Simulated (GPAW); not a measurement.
# Al K ELNES/XANES of AlHO2 (delta-AlOOH, Pmn2_1) from DFT, part 2 of 2

What does one-electron theory with a core hole give for the Al K edge of AlHO2 (delta-AlOOH, Pmn2_1)?

GPAW 26.7.0; X-ray absorption from dipole matrix elements to empty bands, plane-wave PAW LDA.

So far. Step 2 (The field without a hole): The mesh shows a gap of 5.91 eV, so the hole is first treated in a charged cell, without the excited electron. Step 3 (Spectrum without a core hole, Al atom 1): Main maxima below 24 eV (height): 4.2 eV (0.96), 9.5 eV (2.77) and 20.3 eV (0.75). A K edge sees empty p states on the absorber.

## Step 5: Spectrum with FCH, Al atom 1

The holes are 6.3 Å apart. In GPAW the data set carries the hole's charge, so charge=0 means a charged cell and charge=-1 a neutral one. The excited electron is left out and a uniform background balances the charge. After the field has converged, empty bands are computed with the density fixed and the dipole matrix elements are summed.

Contents of xas.py:

```python
import numpy as np
from ase import Atoms
from ase.parallel import parprint, paropen
from gpaw import GPAW, PW, FermiDirac, Mixer, MixerDif, setup_paths
from gpaw.test import gen
setup_paths.insert(0, '.')
gen('Al', name='fch1s', xcname='LDA', corehole=(1, 0, 1), write_xml=True)
from gpaw.mpi import world
world.barrier()

atoms = Atoms('Al8O16H8',
    cell=[[0, 4.22417, 4.71247],
     [0, -4.22417, 4.71247],
     [5.66406, -4.22417, 0]],
    scaled_positions=[[0.51245, 0.98755, 0.25],
     [0.01245, 0.48755, 0.25],
     [0.26245, 0.23755, 0.75],
     [0.76245, 0.73755, 0.75],
     [0.36255, 0.63745, 0],
     [0.86255, 0.13745, 0],
     [0.11255, 0.88745, 0.5],
     [0.61255, 0.38745, 0.5],
     [0.0511, 0.8019, 0.25],
     [0.5511, 0.3019, 0.25],
     [0.8011, 0.0519, 0.75],
     [0.3011, 0.5519, 0.75],
     [0.1769, 0.1761, 0],
     [0.6769, 0.6761, 0],
     [0.9269, 0.4261, 0.5],
     [0.4269, 0.9261, 0.5],
     [0.45235, 0.70365, 0.25],
     [0.95235, 0.20365, 0.25],
     [0.20235, 0.95365, 0.75],
     [0.70235, 0.45365, 0.75],
     [0.57865, 0.07735, 0],
     [0.07865, 0.57735, 0],
     [0.32865, 0.32735, 0.5],
     [0.82865, 0.82735, 0.5],
     [0.7166, 0.2668, 0.25],
     [0.2166, 0.7668, 0.25],
     [0.4666, 0.5168, 0.75],
     [0.9666, 0.0168, 0.75],
     [0.6418, 0.8416, 0],
     [0.1418, 0.3416, 0],
     [0.3918, 0.0916, 0.5],
     [0.8918, 0.5916, 0.5]],
    pbc=True)
atoms.calc = calc = GPAW(legacy_gpaw=True, mode=PW(500), xc='LDA', setups={0: 'fch1s'},
    kpts={'size': (3, 3, 3), 'gamma': True}, occupations=FermiDirac(0.02),
    charge=0, mixer=Mixer(0.1, 5, 50), maxiter=150,
    convergence={'density': 0.0001}, txt='scf.txt')
energy = atoms.get_potential_energy() + calc.get_reference_energy()
ef = calc.get_fermi_level()
out = dict(energy=energy, fermi=ef, forces=atoms.get_forces().tolist())
parprint(f'all-electron energy {energy:.4f} eV, Fermi level {ef:.4f} eV')
ev = np.array([[calc.get_eigenvalues(k, s) for k in range(len(calc.get_ibz_k_points()))] for s in range(calc.get_number_of_spins())])
out['homo'], out['lumo'], out['counts'] = ev[ev < ef].max(), ev[ev > ef].min(), sorted(set((ev < ef).sum((0, 2)).tolist()))
out['filled'] = (ev[:, 0] < ef).sum(1).tolist()

from ase.units import Ha
from gpaw.xas import dipole_matrix_elements
nb = int(calc.get_number_of_electrons() / 2) + 137
top, nb = nb, nb + 8 + nb // 12
nscf = calc.fixed_density(kpts={'size': (3, 3, 3), 'gamma': True}, nbands=nb,
    convergence={'bands': top, 'eigenstates': 1e-5}, maxiter=60, txt='nscf.txt')
cell = atoms.cell.array
ops = [cell.T @ U.T @ np.linalg.inv(cell.T) for U in nscf.wfs.kd.symmetry.op_scc]
filled = [64]  # bands filled in the ground state, by spin
E = np.arange(-6, 34, 0.1)
fwhm = np.interp(E, [4, 25], [0.9, 3.5])
Y, X, zero, highest = 0, 0, 1e9, 1e9
for spin in range(nscf.get_number_of_spins()):
    wfs = nscf.wfs
    A = dipole_matrix_elements(wfs.setups[0])
    eps = np.zeros((wfs.kd.nibzkpts, nb))
    d = np.zeros((3, A.shape[1], wfs.kd.nibzkpts, nb), complex)
    for kpt in wfs.kpt_u:
        if kpt.s == spin and 0 in kpt.P_ani:
            eps[kpt.k] = kpt.eps_n * Ha
            d[:, :, kpt.k] = (kpt.weight * wfs.nspins / 2) ** 0.5 * np.inner(A, kpt.P_ani[0])
    world.sum(eps)
    world.sum(d)
    T = np.einsum('amkn,bmkn->abkn', d, d.conj()).real
    T = sum(np.einsum('ai,ijkn,bj->abkn', R, T, R) for R in ops) / len(ops)
    empty = np.ones_like(eps, bool) & (np.arange(nb) >= filled[spin])
    zero, highest = min(zero, eps[empty].min()), min(highest, eps[:, top - 1].min())
    lines = [(eps, T, empty)] if spin == 0 else lines + [(eps, T, empty)]
for eps, T, empty in lines:
    f = np.einsum('aakn->akn', T).reshape(3, -1)
    x = eps.ravel() - zero
    w = np.interp(x, E, fwhm) / 2.35482
    g = np.exp(-0.5 * ((E[:, None] - x) / w) ** 2) / (w * (2 * np.pi) ** 0.5)
    Y = Y + (f * empty.ravel()) @ g.T
    X = X + (f * ~empty.ravel()) @ g.T
out.update(E=E.round(2).tolist(), xas=Y.tolist(), xes=X.tolist(), zero=zero, valid=highest - zero, nk=len(eps), nb=nb)
for i in range(0, len(E), 10):
    parprint(f'{E[i]:7.2f}', *(f'{v:10.3e}' for v in Y[:, i]))
import json
with paropen('out.json', 'w') as f:
    json.dump(out, f)
```

The run is started by

```bash
> OMP_NUM_THREADS=1 mpirun -n 4 gpaw python xas.py
```

Numbers of over 12 decimals in the logs are rounded to 6 here.

The log of the run:

```text
Input parameters:
  convergence: {density: 0.0001}
  kpts: {gamma: True,
         size: (3, 3, 3)}
  maxiter: 150
  mixer: {backend: pulay,
          beta: 0.1,
          method: separate,
          nmaxold: 5,
          weight: 50}
  mode: {ecut: 500.0,
         name: pw}
  occupations: {fixmagmom: False,
                name: fermi-dirac,
                width: 0.02}
  setups: {0: fch1s}

Initialize ...

[... PAW data sets ...]

Reference energy: -83597.892567  # eV

Spin-paired calculation

[... convergence settings ...]
Symmetries present (total): 1
  [... symmetry matrices ...]

27 k-points: 3 x 3 x 3 Monkhorst-Pack grid
14 k-points in the irreducible part of the Brillouin zone
       k-points in crystal coordinates                weights
   0:     0.00000000    0.00000000    0.00000000          1/27
   1:     0.00000000    0.00000000    0.33333333          2/27
   2:     0.00000000    0.33333333   -0.33333333          2/27
   3:     0.00000000    0.33333333    0.00000000          2/27
   4:     0.00000000    0.33333333    0.33333333          2/27
   5:     0.33333333   -0.33333333   -0.33333333          2/27
   6:     0.33333333   -0.33333333    0.00000000          2/27
   7:     0.33333333   -0.33333333    0.33333333          2/27
   8:     0.33333333    0.00000000   -0.33333333          2/27
   9:     0.33333333    0.00000000    0.00000000          2/27
          ...
  13:     0.33333333    0.33333333    0.33333333          2/27

Wave functions: Plane wave expansion
  Cutoff energy: 500.000 eV
  Number of coefficients (min, max): 5703, 5763
  Pulay-stress correction: 0.000000 eV/Ang^3 (de/decut=0.000000)
  Using FFTW library
  Wavefunction extrapolation:
    Improved wavefunction reuse through dual PAW basis

Occupation numbers: Fermi-Dirac:
  width: 0.0200  # eV

Eigensolver
   Davidson(niter=2)

Densities:
  Coarse grid: 35*35*40 grid
  Fine grid: 70*70*80 grid
  Total Charge: 1.000000

Density mixing:
  Method: separate
  Backend: pulay
  Linear mixing parameter: 0.1
  old densities: 5
  Width of damping distribution: 1.1
  Damping of long wavelength oscillations: 50

[... Hamiltonian set-up ...]
Number of atoms: 32
Number of atomic orbitals: 104
Number of bands in calculation: 81
Number of valence electrons: 128
Bands to converge: occupied

... initialized

Initializing position-dependent things.

Density initialized from atomic densities
Creating initial wave functions:
  81 bands from LCAO basis set

          HO Al OHO
            Al     Al
             O H    O H
          AlO OO Al  O
            H      H
          O O AlOO O
           O
            Al     Al

Atomic positions and initial magnetic moments

Positions:
   0 Al     1.416015   -3.062946    7.068705    ( 0.0000,  0.0000,  0.0000)
   1 Al     1.416015   -3.062946    2.356235    ( 0.0000,  0.0000,  0.0000)
   2 Al     4.248045   -3.062946    2.356235    ( 0.0000,  0.0000,  0.0000)
   3 Al     4.248045   -3.062946    7.068705    ( 0.0000,  0.0000,  0.0000)
   4 Al     0.000000   -1.161224    4.712470    ( 0.0000,  0.0000,  0.0000)
   5 Al     0.000000    3.062946    4.712470    ( 0.0000,  0.0000,  0.0000)
   6 Al     2.832030   -5.385394    4.712470    ( 0.0000,  0.0000,  0.0000)
[...]
29 H      0.000000   -0.843989    2.278008    ( 0.0000,  0.0000,  0.0000)
  30 H      2.832030   -0.843989    2.278008    ( 0.0000,  0.0000,  0.0000)
  31 H      2.832030   -0.843989    6.990478    ( 0.0000,  0.0000,  0.0000)

Unit cell:
           periodic     x           y           z      points  spacing
  1. axis:    yes    0.000000    4.224170    4.712470    35     0.1571
  2. axis:    yes    0.000000   -4.224170    4.712470    35     0.1571
  3. axis:    yes    5.664060   -4.224170    0.000000    40     0.1416

  Lengths:   6.328585   6.328585   7.065776
  Angles:   66.481829 113.518171  83.744912

Effective grid spacing dv^(1/3) = 0.1663

iter:   1  -257.986488
iter:   2  -251.122267   -1.37  -0.79
iter:   3  -243.023898   -0.98  -0.89
iter:   4  -243.238469   -1.58  -1.23
iter:   5  -242.867022   -1.91  -1.56
iter:   6  -242.808415   -3.15  -2.23
iter:   7  -242.806911c  -4.20  -2.66
iter:   8  -242.809745c  -3.92  -2.78
iter:   9  -242.805449c  -4.13  -2.80
iter:  10  -242.805363c  -5.96  -3.24
iter:  11  -242.805291c  -5.65  -3.35
iter:  12  -242.805324c  -5.51  -3.69
iter:  13  -242.805273c  -6.34  -3.67
iter:  14  -242.805269c  -6.88  -3.95
iter:  15  -242.805268c  -7.36  -4.10c
iter:  16  -242.805266c  -7.35  -4.55c
iter:  17  -242.805266c  -8.96c -4.98c

Converged after 17 iterations.

Dipole moment: (-0.321323, -0.368397, 1.674156) |e|*Ang

Energy contributions relative to reference atoms: (reference = -83597.892567)

Kinetic:       +144.752575
Potential:     -149.670077
External:        +0.000000
XC:            -238.160151
Entropy (-ST):   -0.000000
Local:           +0.272387
SIC:             +0.000000
--------------------------
Free energy:   -242.805266
Extrapolated:  -242.805266

Showing only first 2 kpts
 Kpt  Band  Eigenvalues  Occupancy
  0    62      4.97642    2.00000
  0    63      5.19050    2.00000
  0    64     10.30906    0.00000
  0    65     12.49691    0.00000

  1    62      4.86521    2.00000
  1    63      5.00140    2.00000
  1    64     10.94431    0.00000
[...]
Fermi level: 5.93839

Gap: 5.119 eV
Transition (v -> c):
  (s=0, k=0, n=63, [0.00, 0.00, 0.00]) -> (s=0, k=0, n=64, [0.00, 0.00, 0.00])
No difference between direct/indirect transitions

Forces in eV/Ang:
  0 Al   -0.00000    0.27630   -0.20325
  1 Al   -0.00000   -0.25145   -0.12894
  2 Al   -0.94508   -0.32854   -0.18572
  3 Al    0.94508   -0.32854   -0.18573
  4 Al   -0.91832    0.32609   -0.21423
  5 Al    0.03092    0.31226    0.09359
  6 Al   -0.03092    0.31226    0.09359
[...]
29 H     0.03081   -0.66067    0.50934
 30 H    -0.03081   -0.66067    0.50934
 31 H     0.02257    0.39050   -0.15479
Scalar-relativistic atomic LDA calculation for Al (Aluminium, Z=13)
Core hole in 1s state (1s occupation: 1.0)
450 radial gridpoints.
|------------------------------------------------|
|------------------------------------------------|
[... the atom generator's iteration count ...]

Energy contributions:
-------------------------
Kinetic:     +183.893595
XC:           -14.209497
Potential:   -353.628519
-------------------------
Total:       -183.944421

state      eigenvalue         ekin         rmax
-----------------------------------------------
1s^1.0 :   -60.362648    82.057235        0.077
2s^2.0 :    -5.188665    12.296859        0.473
2p^6.0 :    -3.893101    12.072890        0.390
3s^2.0 :    -0.683483     1.740987        1.779
3p^1.0 :    -0.437761     1.323330        2.009
-----------------------------------------------
(units: Bohr and Hartree)

Generating PAW setup
Kinetic energy of the core from tauc = 179.402319
Cutoffs:
rc(s)=2.050
rc(p)=2.050
rc(d)=2.050
rc(vbar)=1.845
rc(comp)=2.050
rc(nct)=2.050

Kinetic energy of the core states: 179.088292
Charge: 1.0
Core electrons: 9.0
Valence electrons: 3.0
Pseudo-core charge: 0.169630
Shape function alpha=2.380
Pseudo-electron charge 3.431685
state    eigenvalue         norm
--------------------------------
3s(2) :    -0.683483     1.126964
*s    :     0.316517
3p(1) :    -0.437761     1.008127
*p    :     0.562239
*d    :     0.000000
--------------------------------

Diagonalizing with gridspacing h=0.050

state   all-electron     PAW
-------------------------------
3s:      -0.683483    -0.683641
3p:      -0.437761    -0.437937
*d:                   -0.137096
*f:                   -0.021062
-------------------------------
all-electron energy -83840.6978 eV, Fermi level 5.9384 eV
[...]
31.00  3.620e-06  3.624e-06  4.101e-06
  32.00  3.729e-06  3.783e-06  4.019e-06
  33.00  3.602e-06  3.890e-06  3.733e-06
```

The job ended after 3.8 min (4 MPI ranks of Arm Neoverse V2, shared host; peak memory 0.61 GiB; 15 min of CPU time).

The Al K spectrum, Al atom 1, full core hole (charged cell) (energy from the lowest empty level; intensity scaled to a mean of 1 over the first 20 eV; polarised curves are means over the symmetry-equivalent atoms):

```tsv
E (eV)	isotropic	ε ∥ x	ε ∥ y	ε ∥ z
-2.0	0.00	0.00	0.00	0.00
-1.4	0.00	0.00	0.00	0.00
-0.8	0.00	0.00	0.00	0.00
-0.2	0.01	0.00	0.03	0.00
0.4	0.11	0.00	0.28	0.05
1.0	0.22	0.00	0.53	0.14
1.6	0.07	0.01	0.16	0.05
2.2	0.26	0.09	0.42	0.28
2.8	1.69	0.54	2.02	2.52
3.4	4.11	2.33	5.31	4.68
4.0	3.79	3.94	3.66	3.77
4.6	1.94	2.09	1.42	2.32
5.2	1.44	1.67	1.13	1.52
5.8	1.78	2.17	1.39	1.79
6.4	2.06	2.54	1.75	1.90
7.0	2.06	2.87	1.74	1.58
7.6	1.87	2.83	1.47	1.32
8.2	1.56	2.14	1.38	1.14
8.8	1.18	1.39	1.25	0.88
9.4	0.86	0.89	1.00	0.69
10.0	0.69	0.66	0.73	0.67
10.6	0.56	0.55	0.48	0.66
11.2	0.44	0.49	0.29	0.53
11.8	0.34	0.46	0.20	0.36
12.4	0.32	0.49	0.23	0.24
13.0	0.36	0.53	0.31	0.23
13.6	0.41	0.56	0.39	0.28
14.2	0.45	0.53	0.47	0.36
14.8	0.49	0.47	0.53	0.45
15.4	0.51	0.42	0.57	0.53
16.0	0.51	0.38	0.56	0.58
16.6	0.50	0.35	0.54	0.60
17.2	0.50	0.33	0.54	0.62
17.8	0.50	0.32	0.54	0.63
18.4	0.51	0.34	0.53	0.65
19.0	0.52	0.39	0.50	0.67
19.6	0.52	0.44	0.45	0.68
20.2	0.53	0.49	0.42	0.66
20.8	0.52	0.52	0.42	0.62
21.4	0.51	0.52	0.45	0.56
22.0	0.50	0.51	0.49	0.50
22.6	0.49	0.50	0.53	0.45
23.2	0.50	0.50	0.57	0.42
23.8	0.51	0.50	0.61	0.41
24.4	0.52	0.50	0.64	0.42
25.0	0.54	0.51	0.68	0.44
25.6	0.56	0.51	0.70	0.46
26.2	0.56	0.50	0.71	0.49
26.8	0.55	0.48	0.68	0.50
27.4	0.53	0.45	0.63	0.50
28.0	0.49	0.42	0.57	0.49
28.6	0.46	0.39	0.50	0.47
```

Main maxima below 24 eV (height): 0.9 eV (0.23), 3.6 eV (4.37) and 6.7 eV (2.09). 

The hole costs E(hole) − E(ground) = 1557.18 eV, and the lowest empty level of the hole cell on the spectrum's mesh lies at 10.31 eV, which puts the zero at 1567.49 eV. One term is added: -13.88 eV, since the hole is spin-paired here and a spin-polarised one costs that much less in the free atom (computed apart). The photon energy is then 1553.61 eV. The tabulated edge of the element is 1559 eV. The functional and the charged cell's background leave an error in such absolute values: in the free atom LDA prices this hole 7.2 eV below PBE (computed apart), and PBE is itself good to a few eV.

## Step 6: Spectrum with HCH, Al atom 1

The holes are 6.3 Å apart. The data set carries half a charge, which charge=0 leaves uncompensated but for the background. Half a hole is Slater's transition state, a compromise that weakens the attraction. After the field has converged, empty bands are computed with the density fixed and the dipole matrix elements are summed.

Changed against the first core-hole run: core hole from full to half.

Edit xas.py of step 5 so:

```diff
@@ -6,3 +6,3 @@
 setup_paths.insert(0, '.')
-gen('Al', name='fch1s', xcname='LDA', corehole=(1, 0, 1), write_xml=True)
+gen('Al', name='hch1s', xcname='LDA', corehole=(1, 0, 0.5), write_xml=True)
 from gpaw.mpi import world
@@ -47,3 +47,3 @@
     pbc=True)
-atoms.calc = calc = GPAW(legacy_gpaw=True, mode=PW(500), xc='LDA', setups={0: 'fch1s'},
+atoms.calc = calc = GPAW(legacy_gpaw=True, mode=PW(500), xc='LDA', setups={0: 'hch1s'},
     kpts={'size': (3, 3, 3), 'gamma': True}, occupations=FermiDirac(0.02),
```

The log of the run:

```text
Input parameters:
  convergence: {density: 0.0001}
  kpts: {gamma: True,
         size: (3, 3, 3)}
  maxiter: 150
  mixer: {backend: pulay,
          beta: 0.1,
          method: separate,
          nmaxold: 5,
          weight: 50}
  mode: {ecut: 500.0,
         name: pw}
  occupations: {fixmagmom: False,
                name: fermi-dirac,
                width: 0.02}
  setups: {0: hch1s}

Initialize ...

[...]
*p    :     0.748547
*d    :     0.000000
--------------------------------

Diagonalizing with gridspacing h=0.050

state   all-electron     PAW
-------------------------------
3s:      -0.469775    -0.469893
3p:      -0.251453    -0.251562
*d:                   -0.035158
*f:                    0.025552
-------------------------------
all-electron energy -84635.7920 eV, Fermi level 6.2968 eV
[...]
32.00  4.164e-06  4.193e-06  4.388e-06
  33.00  3.773e-06  4.118e-06  3.858e-06
[key lines of the parts left out:]
Converged after 19 iterations.
Dipole moment: (-0.173255, -0.338293, 1.497998) |e|*Ang
Free energy:   -234.055104
Fermi level: 6.29682
```

The job ended after 3.9 min (4 MPI ranks; peak memory 0.61 GiB; 15 min of CPU time).

```tsv
E (eV)	first run	this run
-2.0	0.00	0.00
-1.0	0.00	0.00
0.0	0.03	0.00
1.0	0.22	0.05
2.0	0.12	0.20
3.0	2.58	0.99
4.0	3.79	1.95
5.0	1.45	1.30
6.0	1.91	1.60
7.0	2.06	2.24
8.0	1.67	2.64
9.0	1.06	2.04
10.0	0.69	1.28
11.0	0.48	0.72
12.0	0.33	0.49
13.0	0.36	0.55
14.0	0.44	0.60
15.0	0.49	0.63
16.0	0.51	0.61
17.0	0.50	0.57
18.0	0.50	0.57
19.0	0.52	0.59
20.0	0.53	0.61
21.0	0.52	0.60
22.0	0.50	0.58
23.0	0.49	0.57
24.0	0.51	0.58
25.0	0.54	0.61
26.0	0.56	0.64
27.0	0.55	0.63
28.0	0.49	0.56
```

Against the first run the r.m.s. difference is 48 %. Another feature, at 8.0 eV (2.64), becomes the highest below 16 eV; the one at 3.6 eV (4.37) is now at 3.9 eV (1.96).

## Step 7: What the core hole does

Both curves are counted from their own zero, so only the shift of weight within the empty states shows.

```tsv
E (eV)	no hole	FCH
-2.0	0.00	0.00
-1.0	0.00	0.00
0.0	0.00	0.03
1.0	0.01	0.22
2.0	0.05	0.12
3.0	0.44	2.58
4.0	0.93	3.79
5.0	0.81	1.45
6.0	0.82	1.91
7.0	1.16	2.06
8.0	1.87	1.67
9.0	2.68	1.06
10.0	2.65	0.69
11.0	1.69	0.48
12.0	0.92	0.33
13.0	0.85	0.36
14.0	0.87	0.44
15.0	0.86	0.49
16.0	0.86	0.51
17.0	0.75	0.50
18.0	0.67	0.50
19.0	0.69	0.52
20.0	0.74	0.53
21.0	0.73	0.52
22.0	0.70	0.50
23.0	0.66	0.49
24.0	0.65	0.51
25.0	0.69	0.54
26.0	0.77	0.56
27.0	0.79	0.55
28.0	0.73	0.49
```

With each curve scaled to its own mean, the area from −2 to 6 eV with the hole is 9.1 against 2.6, and the centre of weight from −1 to 20 eV moves by -2.9 eV: the hole pulls the absorber's empty states down.

## Step 8: Runs not followed above

These runs aren't followed: redraws of a spectrum that repeat one shown, runs with a planted fault or a state judged unsound, or a program's part that gave no sound spectrum.

| program | step | status | elapsed |
| --- | --- | --- | --- |
| GPAW | spectrum with FCH | converged | 3.8 min |

## Step 9: Summary of results

| Item | Value |
| --- | --- |
| absorber and edge | Al K, atom 1 of the ground-state input (counted from 1) |
| surroundings | 2 O at 1.86 Å, 1 O at 1.88 Å, 2 O at 1.96 Å and 1 O at 2.03 Å (distorted octahedral, site symmetry m) |
| highest intensity below 16 eV | 3.6 eV above the zero, height 4.37 |
| photon energy of the zero, with the added terms | 1553.6 eV (raw 1567.5 eV; LDA puts this hole about 7 eV below PBE, itself good to a few eV) |

The Al K edge of atom 1, with 2 O at 1.86 Å, 1 O at 1.88 Å, 2 O at 1.96 Å and 1 O at 2.03 Å (distorted octahedral, site symmetry m), has its highest intensity of the first 16 eV at 3.6 eV above the zero, near 1557 eV in photon energy (LDA puts this hole about 7 eV below PBE, itself good to a few eV), 4.4 times the mean level of the first 20 eV (Gaussian full width 0.9 eV up to 4 eV, rising linearly to 3.5 eV at 25 eV). With each curve scaled to its own mean, the area from −2 to 6 eV with the hole is 9.1 against 2.6, and the centre of weight from −1 to 20 eV moves by -2.9 eV: the hole pulls the absorber's empty states down. Changing the core hole from full to half alters the shape by 48 % r.m.s., so the choice matters here. At the Al K edge of atom 1 polarisation matters most near 3.3 eV, where the curves differ by 3.0 on this scale. The holes are only 6.3 Å apart, so the shape is probably not converged with cell size; no larger cell was run here. The mesh is coarse (0.38 Å⁻¹ between points), so small maxima may be mesh ripples. The structure is a published determination, not relaxed.

[Banner, clock and machine lines of the logs are left out without a mark of their own.]

[Logs are printed without paths, hosts, clocks, repeated set-up lines and the standing remarks that a program may print on its own settings, such as how far it seeks lower states.]

[Hosts, paths, dates, database ids (printed as entryN), source tags and the programs' standing remarks are cut or masked in the printed files.]

[Lists of maxima count a maximum above −3 eV only where it reaches 4 % of the highest in the window and stands out from its surroundings by 2 % of it (1.5 % where it reaches 55 %); shoulders and weaker maxima are passed over, and of the rest the first, up to two pre-edge ones and the few strongest are named.]
